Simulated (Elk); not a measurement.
# CsH (Pm-3m): optical spectra by all-electron TDDFT kernels and BSE, part 2 of 2

Wanted: ε₂ and ε(0) of CsH (Pm-3m) at five levels, with cost.

Elk 11.2.3 (patched build); LDA with a scissors shift, linear response and BSE, all-electron APW+lo. Known limits of the many-body steps: not at the basis limit; coarse k mesh; bindings not settled in the k mesh.

So far. Step 10 (BSE): ε(0) = 3.47, tallest peak 8.02 at 3.40 eV; lowest state 3.374 eV. Step 11 (BSE, triplet (no exchange term)): The lowest triplet lies at 3.281 eV; without spin-orbit coupling triplets are dark, so no spectrum is read.

**12. BSE, no direct term**

Level of this step: Bethe-Salpeter equation on LDA with a scissors shift, all-electron APW+lo (Elk).

Contents of elk.in:

```
tasks
  185
  186
  187

xctype
  3

rgkmax
  8.5

gmaxvr
  18.0

lmaxapw
  10

lmaxo
  8

nxlo
  2

lorbcnd
  .true.

autolinengy
  .true.

tshift
  .false.

ngridk
  4 4 4

vkloff
  0.05 0.15 0.25

nempty
  10

swidth
  0.00551

scissor
  0.05397

gmaxrf
  2.5

wplot
  259 100 0
  0.0 0.4760

optcomp
  1 1
  2 2
  3 3

nvbse
  3

ncbse
  3

hdbse
  .false.

sppath
  './'

avec
  7.2157463725 0.0000000000 0.0000000000
  0.0000000000 7.2157463725 0.0000000000
  0.0000000000 0.0000000000 7.2157463725

atoms
  2
  'Cs.in'
  1
  0.0000000000 0.0000000000 0.0000000000
  'H.in'
  1
  0.5000000000 0.5000000000 0.5000000000
```

Launch:

```console
> OMP_NUM_THREADS=4 elk > log
```

Numbers of over 12 decimals in the logs are rounded to 6 here.

What it wrote:

```text
┌─────────────────────────────────┐
│ Elk code version 11.2.3 started │
└─────────────────────────────────┘

┌────────────────────┐
│ Current task : 185 │
└────────────────────┘

Info(writehmlbse): setting up BSE Hamiltonian matrix
Info(hmlxbse): 1 of 64 k-points
Info(hmlxbse): 2 of 64 k-points
[... further progress lines ...]

Info(writehmlbse): BSE Hamiltonian matrix written to HMLBSE.OUT

┌────────────────────┐
│ Current task : 186 │
└────────────────────┘
Info(writeevbse): diagonalising the BSE Hamiltonian matrix

Info(writeevbse):
 BSE eigenvectors and eigenvalues written to EVBSE.OUT
 BSE eigenvalues written to EIGVAL_BSE.OUT

┌────────────────────┐
│ Current task : 187 │
└────────────────────┘

Info(dielectric_bse):
 dielectric tensor written to EPSILON_BSE_ij.OUT
 for components
  i = 1, j = 1
  i = 2, j = 2
  i = 3, j = 3

┌──────────────────┐
│ Elk code stopped │
└──────────────────┘
```

The job ended after 11 s (4 threads of Arm Neoverse V1, shared host; peak memory 0.17 GiB; 55 s of CPU time).

ε(0) = 2.81, tallest peak 5.17 at 6.40 eV; lowest state 4.148 eV.

**13. BSE, fewer transitions**

elk.in, as its differences from that of step 12:

```diff
@@ -60,9 +60,6 @@
 nvbse
-  3
+  2
 
 ncbse
-  3
-
-hdbse
-  .false.
+  2
```

Launch:

```console
> OMP_NUM_THREADS=4 elk > log
```

What it wrote:

```text
┌─────────────────────────────────┐
│ Elk code version 11.2.3 started │
└─────────────────────────────────┘

┌────────────────────┐
│ Current task : 185 │
└────────────────────┘

Info(writehmlbse): setting up BSE Hamiltonian matrix
Info(hmlxbse): 1 of 64 k-points
Info(hmlxbse): 2 of 64 k-points
[... further progress lines ...]

Info(writehmlbse): BSE Hamiltonian matrix written to HMLBSE.OUT

┌────────────────────┐
│ Current task : 186 │
└────────────────────┘
Info(writeevbse): diagonalising the BSE Hamiltonian matrix

Info(writeevbse):
 BSE eigenvectors and eigenvalues written to EVBSE.OUT
 BSE eigenvalues written to EIGVAL_BSE.OUT

┌────────────────────┐
│ Current task : 187 │
└────────────────────┘

Info(dielectric_bse):
 dielectric tensor written to EPSILON_BSE_ij.OUT
 for components
  i = 1, j = 1
  i = 2, j = 2
  i = 3, j = 3

┌──────────────────┐
│ Elk code stopped │
└──────────────────┘
```

Elapsed: 29 s, on 4 threads; peak memory 0.15 GiB.

ε(0) = 2.84, tallest peak 6.47 at 3.40 eV; lowest state 3.384 eV.

**14. BSE, beyond Tamm-Dancoff**

elk.in, as its differences from that of step 13:

```diff
@@ -60,6 +60,9 @@
 nvbse
-  2
+  3
 
 ncbse
-  2
+  3
+
+bsefull
+  .true.
```

Launch:

```console
> OMP_NUM_THREADS=4 elk > log
```

What it wrote:

```text
┌─────────────────────────────────┐
│ Elk code version 11.2.3 started │
└─────────────────────────────────┘

┌────────────────────┐
│ Current task : 185 │
└────────────────────┘

Info(writehmlbse): setting up BSE Hamiltonian matrix
Info(hmlxbse): 1 of 64 k-points
Info(hmlxbse): 2 of 64 k-points
[... further progress lines ...]

Info(writehmlbse): BSE Hamiltonian matrix written to HMLBSE.OUT

┌────────────────────┐
│ Current task : 186 │
└────────────────────┘
Info(writeevbse): diagonalising the BSE Hamiltonian matrix

Info(writeevbse):
 BSE eigenvectors and eigenvalues written to EVBSE.OUT
 BSE eigenvalues written to EIGVAL_BSE.OUT

┌────────────────────┐
│ Current task : 187 │
└────────────────────┘

Info(dielectric_bse):
 dielectric tensor written to EPSILON_BSE_ij.OUT
 for components
  i = 1, j = 1
  i = 2, j = 2
  i = 3, j = 3

┌──────────────────┐
│ Elk code stopped │
└──────────────────┘
```

The job ended after 73 s (4 threads; peak memory 0.19 GiB).

ε(0) = 3.47, tallest peak 8.08 at 3.40 eV; lowest state 3.372 eV.

**15. BSE, another G cutoff than the screening file's**

elk.in, as its differences from that of step 14:

```diff
@@ -48,3 +48,3 @@
 gmaxrf
-  2.5
+  3.5
 
@@ -64,5 +64,2 @@
   3
-
-bsefull
-  .true.
```

Launch:

```console
> OMP_NUM_THREADS=4 elk > log
```

What it wrote:

```text
┌─────────────────────────────────┐
│ Elk code version 11.2.3 started │
└─────────────────────────────────┘

┌────────────────────┐
│ Current task : 185 │
└────────────────────┘

Info(writehmlbse): setting up BSE Hamiltonian matrix
Info(hmlxbse): 1 of 64 k-points
Info(hmlxbse): 2 of 64 k-points
[... further progress lines ...]

Error(getcfgq): differing ng for q-point 1
 current : 257
 file    : 93
 in file EPSINV.OUT

Program received signal SIGSEGV: Segmentation fault - invalid memory reference.

Backtrace for this error:
```

Elapsed: 10 s, on 4 threads; peak memory 0.16 GiB.

The run stopped with an error after 10 s.

The program's words: Error(getcfgq): differing ng for q-point 1 in file EPSINV.OUT

The fault put into this input: another G cutoff than the screening file's.

**16. The spectra together**

All on the shifted 4×4×4 mesh, broadened by 0.15 eV. Times are wall times on 4 threads of Arm Neoverse V1, shared host, good to a factor of about two. BSE times leave out the screening step.

| level | ε(0) | tallest peak (eV) | height | lowest state (eV) | binding (eV) | time |
| --- | --- | --- | --- | --- | --- | --- |
| independent particles | 3.51 | 6.15 | 5.39 | - | - | 1.6 s |
| RPA with local fields | 3.14 | 6.30 | 4.71 | - | - | 4.2 s |
| bootstrap kernel | 3.67 | 5.60 | 6.55 | - | - | 4.3 s |
| adiabatic LDA kernel | 3.35 | 6.15 | 5.45 | - | - | 6.1 s |
| BSE | 3.47 | 3.40 | 8.02 | 3.374 | 0.761 | 43 s |
| BSE, triplet (no exchange term) | - | - | - | 3.281 | 0.854 | 33 s |
| BSE, no direct term | 2.81 | 6.40 | 5.17 | 4.148 | -0.013 | 11 s |
| BSE, fewer transitions | 2.84 | 3.40 | 6.47 | 3.384 | 0.751 | 29 s |
| BSE, beyond Tamm-Dancoff | 3.47 | 3.40 | 8.08 | 3.372 | 0.763 | 73 s |

**17. Summary of results**

| Property | Result |
| --- | --- |
| LDA gap | 2.30 eV |
| TB09 gap | 3.95 eV (loop not fully converged; the shift rests on it) |
| lowest exciton, BSE | 3.37 eV (not settled in the k mesh) |
| kernel nearest to BSE | bootstrap kernel |

In words: Judged by the weight under ε₂ up to 1 eV above the direct gap, bootstrap kernel comes nearest to BSE (46 % of it); the others hold 29 % (independent particles), 28 % (adiabatic LDA kernel) and 24 % (RPA with local fields). BSE puts the lowest exciton at 3.37 eV, 0.76 eV under the least direct gap on this mesh; one mesh cell's Coulomb term is 0.85 eV, so the binding is not shown settled. Local fields lower ε(0) from 3.51 to 3.14. BSE gives 3.47 from its narrow window of bands, against 2.81 without the direct term. No kernel puts its tallest peak under the direct gap; smaller peaks under it are not judged by this test. The variant «triplet (no exchange term)» moves the lowest state by −0.093 eV. The variant «no direct term» moves the lowest state by +0.774 eV. The variant «fewer transitions» moves the lowest state by +0.010 eV. The variant «beyond Tamm-Dancoff» moves the lowest state by −0.002 eV. The mesh is coarse, so peak shapes are jagged and only trends between levels carry over. The shifted mesh breaks the symmetry, so axes that should agree can differ.

[Paths, hosts, dates, memory and timing lines, banners, echoed tables and standing remarks are left out of the program output.]

[Logs are printed without paths, hosts, clocks, repeated set-up lines and the standing remarks that a program may print on its own settings, such as how far it seeks lower states.]

[Runs of the session that timed out or met a known fault of the program may be left out.]

[Hosts, paths, dates, database ids (printed as entryN), source tags and the programs' standing remarks are cut or masked in the printed files.]
